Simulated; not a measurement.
# The substitutional impurity Cd_Si in Si3N4 (P6_3/m) at charge −1

Wanted: the geometry of Cd_Si at charge −1 in Si3N4 (P6_3/m), and the states that it brings. We take a cell of 126 host atoms with 1 Si taken out and 1 Cd put in.

Method: plane-wave PAW DFT, PBEsol; relaxation and single points of a defect supercell at fixed charge in a uniform background.

## (1) The structure

The cell holds 126 atoms: 53 Si, 72 N and 1 Cd. Its edges and angles: a = 13.206 Å, b = 13.206 Å, c = 8.731 Å, α = 90.0°, β = 90.0°, γ = 120.0°. It derives from Si3N4 (space group P6_3/m). Nearest the centre at fractional (0.353, 0.473, 0.583): Cd44 at 0.00 Å, N62 at 1.73 Å, N113 at 1.74 Å, N71 at 1.74 Å, N67 at 1.74 Å, Si86 at 2.91 Å, Si2 at 2.91 Å, Si56 at 3.00 Å. The cell carries charge −1.

The host's dielectric constants go in as inputs: (4.29, 4.29, 4.37) for the electrons alone, (8.29, 8.29, 8.25) with the ions, from a response run on this crystal (DFPT, PBEsol) at that run's own cell.

The cell's shortest repeat is 8.7 Å.

The run is spin-polarised, with the moment locked to 1 μB.

## (2) Geometry, PBEsol

Random displacements of about 0.05 Å break the site symmetry at the start, so that the relaxation can reach a distorted minimum if there is one. Forces are taken at one point at (¼, ¼, ¼). The cell holds 1 electron more than the neutral one, with a uniform background that keeps it neutral on the whole. The electron count is odd, so at least one spin is unpaired; this run locks the moment at 1 μB.

Input file qm1_M1.relax/input.yaml:

```yaml
crystal:
  lattice:
    - [11.43668588, 6.60297367, 0.0]
    - [-11.43668588, 6.60297367, 0.0]
    - [0.0, 0.0, 2.91025578]
  atoms:
    - { symbol: Si, position: [0.01950046, 0.80655545, 0.75] }
    - { symbol: Si, position: [0.3528338, 0.47322211, 0.75] }
    - { symbol: Si, position: [0.68616713, 0.13988878, 0.75] }
    - { symbol: Si, position: [0.21294502, 0.01950046, 0.25] }
    - { symbol: Si, position: [0.54627835, 0.68616713, 0.25] }
    - { symbol: Si, position: [0.87961168, 0.3528338, 0.25] }
    - { symbol: Si, position: [0.13988878, 0.45372165, 0.25] }
    - { symbol: Si, position: [0.47322211, 0.12038832, 0.25] }
    - { symbol: Si, position: [0.80655545, 0.78705498, 0.25] }
    - { symbol: Si, position: [0.19344455, 0.21294502, 0.75] }
    - { symbol: Si, position: [0.52677789, 0.87961168, 0.75] }
    - { symbol: Si, position: [0.86011122, 0.54627835, 0.75] }
    - { symbol: Si, position: [0.12038832, 0.6471662, 0.75] }
    - { symbol: Si, position: [0.45372165, 0.31383287, 0.75] }
    - { symbol: Si, position: [0.78705498, 0.98049954, 0.75] }
    - { symbol: Si, position: [0.31383287, 0.86011122, 0.25] }
    - { symbol: Si, position: [0.6471662, 0.52677789, 0.25] }
    - { symbol: Si, position: [0.98049954, 0.19344455, 0.25] }
    - { symbol: "N", position: [0.0, 0.66666667, 0.75] }
    - { symbol: "N", position: [0.33333333, 0.33333333, 0.75] }
    - { symbol: "N", position: [0.66666667, 0.0, 0.75] }
    - { symbol: "N", position: [0.0, 0.33333333, 0.25] }
    - { symbol: "N", position: [0.33333333, 0.0, 0.25] }
    - { symbol: "N", position: [0.66666667, 0.66666667, 0.25] }
    - { symbol: "N", position: [0.21345843, 0.45653274, 0.75] }
    - { symbol: "N", position: [0.54679176, 0.12319941, 0.75] }
    - { symbol: "N", position: [0.8801251, 0.78986608, 0.75] }
    - { symbol: "N", position: [0.09025902, 0.8801251, 0.25] }
    - { symbol: "N", position: [0.42359235, 0.54679176, 0.25] }
    - { symbol: "N", position: [0.75692569, 0.21345843, 0.25] }
    - { symbol: "N", position: [0.12319941, 0.57640765, 0.25] }
    - { symbol: "N", position: [0.45653274, 0.24307431, 0.25] }
    - { symbol: "N", position: [0.78986608, 0.90974098, 0.25] }
    - { symbol: "N", position: [0.21013392, 0.09025902, 0.75] }
    - { symbol: "N", position: [0.54346726, 0.75692569, 0.75] }
    - { symbol: "N", position: [0.87680059, 0.42359235, 0.75] }
    - { symbol: "N", position: [0.1198749, 0.21013392, 0.25] }
    - { symbol: "N", position: [0.45320824, 0.87680059, 0.25] }
    - { symbol: "N", position: [0.78654157, 0.54346726, 0.25] }
    - { symbol: "N", position: [0.24307431, 0.78654157, 0.75] }
    - { symbol: "N", position: [0.57640765, 0.45320824, 0.75] }
    - { symbol: "N", position: [0.90974098, 0.1198749, 0.75] }
  supercell: [1, 1, 3]
  defects: [{ substitution: { at: 43, symbol: Cd } }]
total_charge: -1
basis:
  ecutwfc: 420
  xc_grid: 2
hamiltonian:
  xc: pbesol
  pseudopotentials: { kind: paw, paw: { folder: soft_1 }, xc_functional: pbe }
kpoints:
  mp_grid: { grid: [1, 1, 1], shift: [0.25, 0.25, 0.25] }
magnetization:
  spin_polarized: true
  initial_magnetization: 1
  spin_locking: { lock_magnetization: hard }
scf:
  occupations: { method: fixed }
  max_iter: 80
output:
  forces: true
  charged_corrections: { epsilon: [4.29, 4.29, 4.37], static_epsilon: [8.29, 8.29, 8.25] }
relax:
  f_tol: 0.02
  max_steps: 80
  random_displacement: { amplitude: 0.05, seed: 8741 }
checkpoint:
  write: "../qm1_M1.relax.run"
  compress: false
  write_wavefunctions: true
  write_every: 100000
```

Run with:

```console
$ dft run input.yaml --threads 8 --pin off --max-ram 15073MiB --backend cpu --events-out ev --progress --plain --runs-dir out
```

Numbers of over 12 decimals in the logs are rounded to 6 here.

What it wrote:

```text
[... repeated set-up lines and file paths are left out, and long positions are rounded to six places ...]
Engine: dft, aarch64-unknown-linux-gnu
Pseudopotentials: kind: paw
Pseudopotential: Si, paw, valence charge 4, recommended cutoff 420 eV (normal), soft_1/Si.paw
Pseudopotential: N, paw, valence charge 5, recommended cutoff 420 eV (normal), soft_1/N.paw
Pseudopotential: Cd, paw, valence charge 20, recommended cutoff 420 eV (normal), soft_1/Cd.paw
Functional definition: PBEsol
  exchange = pbesol_x
  correlation = pbesol_c
Crystal: 126 atoms, lattice volume = 1318.628 Å³
Basis set: ecut = 420 eV, 25805 PW (Γ), exchange–correlation on 180×180×120 points (8 copies of the dense FFT grid, shifted against one another)
Bands: 423, of which v1, the nominal top of the filled ones, is band 297 counted from 1 (296 counted from 0)
Symmetry: 1 space group operations
k-points: 1
Non-local potential: Si, projectors of the file, l = 0: 2, l = 1: 2, l = 2: 1
Non-local potential: N, projectors of the file, l = 0: 2, l = 1: 2, l = 2: 1
Non-local potential: Cd, projectors of the file, l = 0: 3, l = 1: 2, l = 2: 2, l = 3: 1
PAW form: soft (Blöchl's): semilocal exchange-correlation on the pseudo side does not see the compensation charge
PAW frozen core: Si, regenerated for the run's functional, and the local potential with it (the file was generated under x = pbe(κ = 0.804, μ = 0.219515), c = pbe(β = 0.066725))
PAW frozen core: N, regenerated for the run's functional, and the local potential with it (the file was generated under x = pbe(κ = 0.804, μ = 0.219515), c = pbe(β = 0.066725))
PAW frozen core: Cd, regenerated for the run's functional, and the local potential with it (the file was generated under x = pbe(κ = 0.804, μ = 0.219515), c = pbe(β = 0.066725))
PAW one-centre angular grid: Si, 110 points (default); XC on 64 Gauss nodes
PAW one-centre angular grid: N, 110 points (default); XC on 64 Gauss nodes
PAW one-centre angular grid: Cd, 590 points (default); XC on 64 Gauss nodes
Initial density: superposition of atomic densities (chi_scale 0.1, normalization cell, long waves kept (reshape's long-wave potential 0.54 eV rms))
Starting moments: Σ|m| = 1 μB on 126 of 126 sites
Initial wavefunctions: pseudopotential atomic-orbital guess
Functional: x = pbesol(κ = 0.804, μ = 0.123457), c = pbesol(β = 0.046)
SCF iter   1: F=—  HF=-68598.685652 eV  |F-HF|=—  |Δ(HF+E_count)|=         —  Δρ=7.36e-2 (↑7.36e-2 ↓7.32e-2)  dr2=3.21e2  dr2_m=8.37e-2  M=1.000 μB ∫|m|=1.014 μB  β_m=0.30  ethr=3.10e-3  ⟨swp⟩=6.0  Hψ=3326  notcnv=0  defer=246
preconditioner: auto → Resta (q_TF=auto, 2.388 Å⁻¹)  ε∞=3.6  [insulator: Δε(μ)=0.127 eV  Ē_g=15.419 eV  n_scr=294 (ndim 8)  ℏωp=24.7 eV  f_vac=0.012  ε∞_Penn≈3.6]
spin=Collinear: Resta preconditioning applied to the charge; magnetization (m = ρ↑ − ρ↓) channel mixes plain (no charge-response kernel on spin).
SCF iter   2: F=—  HF=-68522.684549 eV  |F-HF|=—  |Δ(HF+E_count)|=    7.60e1  Δρ=3.81e-2 (↑3.81e-2 ↓3.77e-2)  dr2=8.61e1  dr2_m=1.66e-2  M=1.000 μB ∫|m|=1.026 μB  β_m=0.44  ethr=3.10e-3  ⟨swp⟩=4.0  Hψ=1477  notcnv=0  defer=246
SCF iter   3: F=—  HF=-68500.728046 eV  |F-HF|=—  |Δ(HF+E_count)|=    2.20e1  Δρ=1.60e-2 (↑1.41e-2 ↓1.60e-2)  dr2=6.63e0  dr2_m=1.36e-1  M=1.000 μB ∫|m|=1.125 μB  β_m=0.64  ethr=3.10e-3  ⟨swp⟩=4.0  Hψ=2080  notcnv=0  defer=248
SCF iter   4: F=—  HF=-68499.847859 eV  |F-HF|=—  |Δ(HF+E_count)|=   8.80e-1  Δρ=6.51e-3 (↑6.51e-3 ↓6.03e-3)  dr2=1.60e0  dr2_m=1.73e-2  M=1.000 μB ∫|m|=1.083 μB  β_m=0.69  ethr=1.12e-3  ⟨swp⟩=3.0  Hψ=1464  notcnv=0  defer=247
SCF iter   5: F=—  HF=-68499.662812 eV  |F-HF|=—  |Δ(HF+E_count)|=   1.85e-1  Δρ=1.57e-3 (↑1.25e-3 ↓1.57e-3)  dr2=1.48e-1  dr2_m=1.47e-3  M=1.000 μB ∫|m|=1.080 μB  β_m=0.67  ethr=2.70e-4  ⟨swp⟩=2.5  Hψ=1458  notcnv=0  defer=249
SCF iter   6: F=—  HF=-68499.666528 eV  |F-HF|=—  |Δ(HF+E_count)|=   3.72e-3  Δρ=9.00e-4 (↑5.92e-4 ↓9.00e-4)  dr2=4.49e-2  dr2_m=1.03e-3  M=1.000 μB ∫|m|=1.081 μB  β_m=0.74  ethr=2.50e-5  ⟨swp⟩=3.5  Hψ=1109  notcnv=0  defer=249
SCF iter   7: F=—  HF=-68499.671650 eV  |F-HF|=—  |Δ(HF+E_count)|=   5.12e-3  Δρ=4.54e-4 (↑2.99e-4 ↓4.54e-4)  dr2=1.00e-2  dr2_m=2.03e-4  M=1.000 μB ∫|m|=1.076 μB  β_m=0.78  ethr=7.57e-6  ⟨swp⟩=4.0  Hψ=1097  notcnv=0  defer=249
SCF iter   8: F=—  HF=-68499.675869 eV  |F-HF|=—  |Δ(HF+E_count)|=   4.22e-3  Δρ=1.69e-4 (↑1.44e-4 ↓1.69e-4)  dr2=1.67e-3  dr2_m=1.48e-5  M=1.000 μB ∫|m|=1.072 μB  β_m=0.74  ethr=1.69e-6  ⟨swp⟩=3.0  Hψ=1168  notcnv=0  defer=249
SCF iter   9: F=—  HF=-68499.675745 eV  |F-HF|=—  |Δ(HF+E_count)|=   1.24e-4  Δρ=7.41e-5 (↑5.78e-5 ↓7.41e-5)  dr2=3.17e-4  dr2_m=4.44e-6  M=1.000 μB ∫|m|=1.072 μB  β_m=0.77  ethr=2.82e-7  ⟨swp⟩=2.0  Hψ=1295  notcnv=0  defer=249
SCF iter  10: F=—  HF=-68499.675968 eV  |F-HF|=—  |Δ(HF+E_count)|=   2.23e-4  Δρ=3.78e-5 (↑2.45e-5 ↓3.78e-5)  dr2=6.39e-5  dr2_m=1.33e-6  M=1.000 μB ∫|m|=1.072 μB  β_m=0.73  ethr=5.34e-8  ⟨swp⟩=2.0  Hψ=1251  notcnv=0  defer=249
SCF iter  11: F=—  HF=-68499.675997 eV  |F-HF|=—  |Δ(HF+E_count)|=   2.89e-5  Δρ=1.99e-5 (↑1.42e-5 ↓1.99e-5)  dr2=1.70e-5  dr2_m=3.88e-7  M=1.000 μB ∫|m|=1.072 μB  β_m=0.68  ethr=1.08e-8  ⟨swp⟩=3.0  Hψ=1142  notcnv=0  defer=249
SCF iter  12: F=-68499.676004 eV  HF=-68499.676003 eV  |F-HF|=1.44e-6  |Δ(HF+E_count)|=   5.73e-6  Δρ=5.03e-6 (↑4.37e-6 ↓5.03e-6)  dr2=1.43e-6  dr2_m=2.58e-8  M=1.000 μB ∫|m|=1.072 μB  ethr=1.69e-9  ⟨swp⟩=4.0  Hψ=2140  notcnv=0
SCF 1 converged in 12 iterations: F = -68499.676004 eV  dr2 = 1.43e-6
  greatest PAW one-centre occupation: 1.000 electrons in one spin orbital (limit 2), on the Cd atom at site 43 (counted from 0), in its partial waves of l = 0
relax step   1: F+E_penalty+E_count = -68499.67600425 eV  Δ(F+E_penalty+E_count) = +0.000e0 eV  max|allowed force component| = 1.193e1 eV/Å  Δτ_max = 0.0000 Å  (12 SCF iters, dr2 threshold 1.00e-5 eV, accepted)
[... the SCF cycles and remarks between the steps are left out from here to the last step ...]
relax step   2: F+E_penalty+E_count = -68507.36027041 eV  Δ(F+E_penalty+E_count) = -7.684e0 eV  max|allowed force component| = 4.317e0 eV/Å  Δτ_max = 0.1778 Å  (12 SCF iters, dr2 threshold 1.00e-4 eV, accepted)
relax step   3: F+E_penalty+E_count = -68509.98951095 eV  Δ(F+E_penalty+E_count) = -2.629e0 eV  max|allowed force component| = 6.236e-1 eV/Å  Δτ_max = 0.1507 Å  (14 SCF iters, dr2 threshold 1.00e-4 eV, accepted)
relax step   4: F+E_penalty+E_count = -68510.04662570 eV  Δ(F+E_penalty+E_count) = -5.711e-2 eV  max|allowed force component| = 5.301e-1 eV/Å  Δτ_max = 0.2000 Å  (13 SCF iters, dr2 threshold 2.43e-5 eV, accepted)
relax step   5: F+E_penalty+E_count = -68510.11970031 eV  Δ(F+E_penalty+E_count) = -7.307e-2 eV  max|allowed force component| = 1.706e-1 eV/Å  Δτ_max = 0.1959 Å  (12 SCF iters, dr2 threshold 1.76e-5 eV, accepted)
relax step   6: F+E_penalty+E_count = -68510.13314144 eV  Δ(F+E_penalty+E_count) = -1.344e-2 eV  max|allowed force component| = 1.143e-1 eV/Å  Δτ_max = 0.0574 Å  (14 SCF iters, dr2 threshold 3.02e-6 eV, accepted)
relax step   7: F+E_penalty+E_count = -68510.13571615 eV  Δ(F+E_penalty+E_count) = -2.575e-3 eV  max|allowed force component| = 2.940e-2 eV/Å  Δτ_max = 0.0230 Å  (11 SCF iters, dr2 threshold 1.35e-6 eV, accepted)
SCF iter   1: F=—  HF=-68510.136416 eV  |F-HF|=—  |Δ(HF+E_count)|=         —  Δρ=1.30e-4 (↑8.98e-5 ↓1.30e-4)  dr2=5.53e-4  dr2_m=2.82e-5  M=1.000 μB ∫|m|=1.073 μB  β_m=0.30  ethr=1.35e-5  ⟨swp⟩=4.0  Hψ=1028  notcnv=0  defer=249
SCF iter   2: F=—  HF=-68510.136492 eV  |F-HF|=—  |Δ(HF+E_count)|=   7.60e-5  Δρ=3.42e-4 (↑6.37e-5 ↓3.42e-4)  dr2=3.49e-3  dr2_m=3.19e-4  M=1.000 μB ∫|m|=1.072 μB  β_m=0.30  ethr=9.33e-8  ⟨swp⟩=2.0  Hψ=1309  notcnv=0  defer=244
SCF iter   3: F=—  HF=-68510.136464 eV  |F-HF|=—  |Δ(HF+E_count)|=   2.81e-5  Δρ=2.84e-4 (↑5.61e-5 ↓2.84e-4)  dr2=2.28e-3  dr2_m=2.25e-4  M=1.000 μB ∫|m|=1.073 μB  β_m=0.23  ethr=9.33e-8  ⟨swp⟩=2.0  Hψ=1051  notcnv=0  defer=244
SCF iter   4: F=—  HF=-68510.136402 eV  |F-HF|=—  |Δ(HF+E_count)|=   6.15e-5  Δρ=1.34e-4 (↑2.95e-5 ↓1.34e-4)  dr2=5.08e-4  dr2_m=4.98e-5  M=1.000 μB ∫|m|=1.073 μB  β_m=0.29  ethr=9.33e-8  ⟨swp⟩=1.0  Hψ=602  notcnv=0  defer=244
SCF iter   5: F=—  HF=-68510.136397 eV  |F-HF|=—  |Δ(HF+E_count)|=   4.97e-6  Δρ=2.94e-5 (↑9.52e-6 ↓2.94e-5)  dr2=2.50e-5  dr2_m=2.37e-6  M=1.000 μB ∫|m|=1.072 μB  β_m=0.48  ethr=8.57e-8  ⟨swp⟩=1.0  Hψ=602  notcnv=0  defer=244
SCF iter   6: F=—  HF=-68510.135930 eV  |F-HF|=—  |Δ(HF+E_count)|=   4.67e-4  Δρ=5.74e-6 (↑2.75e-6 ↓5.74e-6)  dr2=9.72e-7  dr2_m=8.09e-8  M=1.000 μB ∫|m|=1.072 μB  β_m=0.46  ethr=4.21e-9  ⟨swp⟩=1.5  Hψ=606  notcnv=0  defer=244
SCF iter   7: F=—  HF=-68510.135930 eV  |F-HF|=—  |Δ(HF+E_count)|=   6.38e-8  Δρ=2.73e-6 (↑1.15e-6 ↓2.73e-6)  dr2=1.71e-7  dr2_m=2.40e-8  M=1.000 μB ∫|m|=1.072 μB  β_m=0.48  ethr=1.64e-10  ⟨swp⟩=2.0  Hψ=1051  notcnv=0  defer=244
SCF iter   8: F=—  HF=-68510.135930 eV  |F-HF|=—  |Δ(HF+E_count)|=   5.31e-9  Δρ=2.20e-6 (↑6.49e-7 ↓2.20e-6)  dr2=1.14e-7  dr2_m=1.62e-8  M=1.000 μB ∫|m|=1.072 μB  β_m=0.72  ethr=1.69e-11  ⟨swp⟩=3.0  Hψ=1981  notcnv=0
iter 9 did not close the SCF: its close was put off for a magnetic moment that had not settled (scf_convergence_deferred on its scf_iter line)
SCF iter   9: F=-68510.135930 eV  HF=-68510.135930 eV  |F-HF|=2.51e-8  |Δ(HF+E_count)|=   7.31e-9  Δρ=9.82e-7 (↑2.31e-7 ↓9.82e-7)  dr2=3.03e-8  dr2_m=2.64e-9  M=1.000 μB ∫|m|=1.072 μB  β_m=0.61  ethr=1.69e-11  ⟨swp⟩=3.0  Hψ=1895  notcnv=0
SCF iter  10: F=-68510.135930 eV  HF=-68510.135930 eV  |F-HF|=4.95e-10  |Δ(HF+E_count)|=  8.59e-10  Δρ=1.68e-7 (↑9.94e-8 ↓1.68e-7)  dr2=1.07e-9  dr2_m=3.69e-11  M=1.000 μB ∫|m|=1.072 μB  ethr=5.12e-12  ⟨swp⟩=2.0  Hψ=1917  notcnv=0
SCF 8 converged in 10 iterations: F = -68510.135930 eV  dr2 = 1.07e-9
relax step   8: F+E_penalty+E_count = -68510.13593018 eV  Δ(F+E_penalty+E_count) = -2.140e-4 eV  max|allowed force component| = 8.767e-3 eV/Å  Δτ_max = 0.0028 Å  (10 SCF iters, accepted)
NSCF: frozen V_eff on 1 k-points
the band table was solved once a step of the walk had ended and its energy, with any forces and stress, was formed, with the checks that follow a solve (4355 applications of the Hamiltonian). They found nothing against the state; [...]
SCF converged after 10 iterations
Stability checked in part: among states of this total moment the steps that led to this state did not find it unstable. No probe was made; neither looks for a lower state of another moment (fixed_total_moment; see scf.lower_state_search)
Magnetization: 1.0000 μB (297.0000 up, 296.0000 down)
Absolute magnetization: 1.0740 μB (∫|ρ↑−ρ↓|, with the PAW one-centre terms)
Spin contamination: 0.0015 ħ² per cell (⟨S²⟩ above its minimum at these occupations)
Per-site moments (μB) at R_I (Å): [(8.29723888765126e-6, 0.710546), (0.000343905, 0.679612), (3.250638795039479e-5, 0.709642), [... 123 left out ...]
Free energy (F): -68510.135930 eV
Harris-Foulkes:  -68510.135930 eV  (|F-HF|=4.95e-10)
Internal energy: -68510.135930 eV  (E = F + TS)
E sigma→0 (E₀):  -68510.135930 eV
Fermi energy:    8.276919 (↑ 8.181019, ↓ 8.276919) eV
--- Per-component energies (eV) ---
  E_band       = 78.287942
  E_kinetic    = 12384.911768
  E_local      = -23020.837775  (includes V_loc(G=0)·N_el)
  E_nonlocal   = 3784.337260
  E_hartree    = 8691.863154
  E_xc         = -7489.934616
  E_vxc        = -8300.501587  (∫ρ·V_xc dr)
  E_paw        = -39328.898690  (= ΣΔE_a)
  E_vpaw       = -2153.413630  (= ΣTr[D̂ρ^β])
  E_aug_tail   = 0.065228  (compensation charges beyond the density's cutoff)
  E_ewald      = -23535.680053
  E_core_change = 4.037793  (= ΣΔE_core)
  E_smearing   = -0.000000  (= −TS)
  E_closure    = -0.000000  (closes the sum)
  E_deformation_potential = -16.392671  (in the stress; not in F)
  Σ components = -68510.135930   (vs F -68510.135930, Δ=0.00e0)
--- Forces (eV/Å), atoms counted from 1 ---
  atom   1  Si     0.00170673     0.00215848     0.00130356
  atom   2  Si    -0.00017457     0.00256406     0.00252323
  [... 41 atoms left out ...]
  atom  44  Cd     0.00014112     0.00459429     0.00358998
  [... 2 atoms left out ...]
  atom  47  Si    -0.00146844    -0.00725260     0.00177185
  [... 4 atoms left out ...]
  atom  52  Si     0.00014899    -0.00876676    -0.00061041
  [... 3 atoms left out ...]
  atom  56  Si     0.00724875    -0.00017627    -0.00062320
  [... 5 atoms left out ...]
  atom  62  N     -0.00063276     0.00065740     0.00056578
  [... 4 atoms left out ...]
  atom  67  N     -0.00682785    -0.00246148     0.00039163
  [... 3 atoms left out ...]
  atom  71  N      0.00165249     0.00359905    -0.00474308
  [... 14 atoms left out ...]
  atom  86  Si    -0.00076204    -0.00021092    -0.00382718
  [... 26 atoms left out ...]
  atom 113  N      0.00105757     0.00267371     0.00237103
  [... 13 atoms left out ...]
  max |Σ_I F_I| component: 1.25e-5 eV/Å
--- Charged-cell corrections in eV (Makov–Payne, q = -1.000 e, ε = [8.290, 8.290, 8.250]) ---
  F (periodic)     = -68510.135930  (uncorrected; the corrections below are reported, never added to it)
  E_corr1          = +0.218289  (monopole, q²α_M/2ε̄L, of the cell on which ε is isotropic)
  F Makov-Payne    = -68509.917641  (F + E_corr1; no measured alignment; for a localised charge, not one spread in a band: unchecked)
  no potential alignment in this run, which stands beside a crystal: run the host's input off dft write-host-input, and read the two finished runs by dft place-levels (neither reads a slab, a wire or a sheet, whose cell leaves a vacuum)
--- Band table (eV) ---
  k-point 0 ↑: bands = ["-91.9174", "-53.0915", "-53.0314", "-52.9998", [... 415 left out ...] "17.2954", "17.3423", "17.3562", "17.3725"]
  k-point 0 ↓: bands = ["-91.8843", "-53.0532", "-53.0037", "-52.9688", [... 415 left out ...] "17.3016", "17.3463", "17.3614", "17.3761"]
--- Relaxed structure (8 steps of the walk, 8 accepted, 0 SCFs on fresh bases) ---
  F+E_penalty+E_count = -68510.13593018 eV   max|allowed force component| = 8.767e-3 eV/Å
  atoms:
    - { symbol: Si, position: [0.019316, 0.805491, 0.248047] }
    - { symbol: Si, position: [0.353051, 0.476478, 0.248057] }
    [... 41 atoms left out ...]
    - { symbol: Cd, position: [0.358485, 0.476384, 0.583102] }
    [... 2 atoms left out ...]
    - { symbol: Si, position: [0.553384, 0.692435, 0.411180] }
    [... 4 atoms left out ...]
    - { symbol: Si, position: [0.187714, 0.202277, 0.582791] }
    [... 3 atoms left out ...]
    - { symbol: Si, position: [0.457798, 0.309667, 0.582737] }
    [... 5 atoms left out ...]
    - { symbol: N, position: [0.329189, 0.306759, 0.582467] }
    [... 4 atoms left out ...]
    - { symbol: N, position: [0.189868, 0.448412, 0.582875] }
    [... 3 atoms left out ...]
    - { symbol: N, position: [0.440238, 0.559355, 0.386026] }
    [... 14 atoms left out ...]
    - { symbol: Si, position: [0.352989, 0.476470, 0.917878] }
    [... 26 atoms left out ...]
    - { symbol: N, position: [0.440122, 0.559580, 0.779984] }
    [... 13 atoms left out ...]
```

It took 7.3 min on 8 threads of Arm Neoverse V1, shared host; peak memory 5.8 GiB.

The steps of the relaxation:

```csv
step,energy less that of the first step (eV),largest force component (eV/Å)
1,0.0000,11.9334
2,-7.6843,4.3171
3,-10.3135,0.6236
4,-10.3706,0.5301
5,-10.4437,0.1706
6,-10.4571,0.1143
7,-10.4597,0.0294
8,-10.4599,0.0088
```

The atoms that moved most (Å, from the sites as typed, ahead of the random displacement, the mean shift of all atoms taken out):

```csv
atom,dx,dy,dz,length
N113,0.041,0.194,0.266,0.332
N71,0.044,0.193,-0.263,0.330
N62,0.254,-0.202,-0.004,0.325
N67,-0.179,-0.209,0.000,0.275
N76,0.017,-0.176,0.000,0.177
N119,0.011,0.144,0.033,0.148
N35,0.011,0.142,-0.033,0.146
Si52,0.054,-0.108,-0.001,0.121
```

The largest force component ends at 0.0088 eV/Å, within the tolerance of 0.02 eV/Å. The energy fell by 10.46 eV, counted from the randomly displaced start.

Neighbours of Cd44 at the end:

```csv
atom,distance (Å)
N113,2.035
N71,2.036
N67,2.067
N62,2.074
Si86,2.924
Si2,2.926
N83,3.052
Si56,3.075
Si89,3.109
Si47,3.110
```

[end of part 1 of 2]

[Logs are printed without paths, hosts, clocks, repeated set-up lines and the standing remarks that a program may print on its own settings, such as how far it seeks lower states.]

[Hosts, paths, dates, database ids (printed as entryN), source tags and the programs' standing remarks are cut or masked in the printed files.]

[A defect's name tells the site on which it was built; relaxed atoms can leave that site.]

[For some hosts the program warned that the k-mesh of the response run may be too coarse for force constants and the static dielectric constant; such warnings are not shown here.]
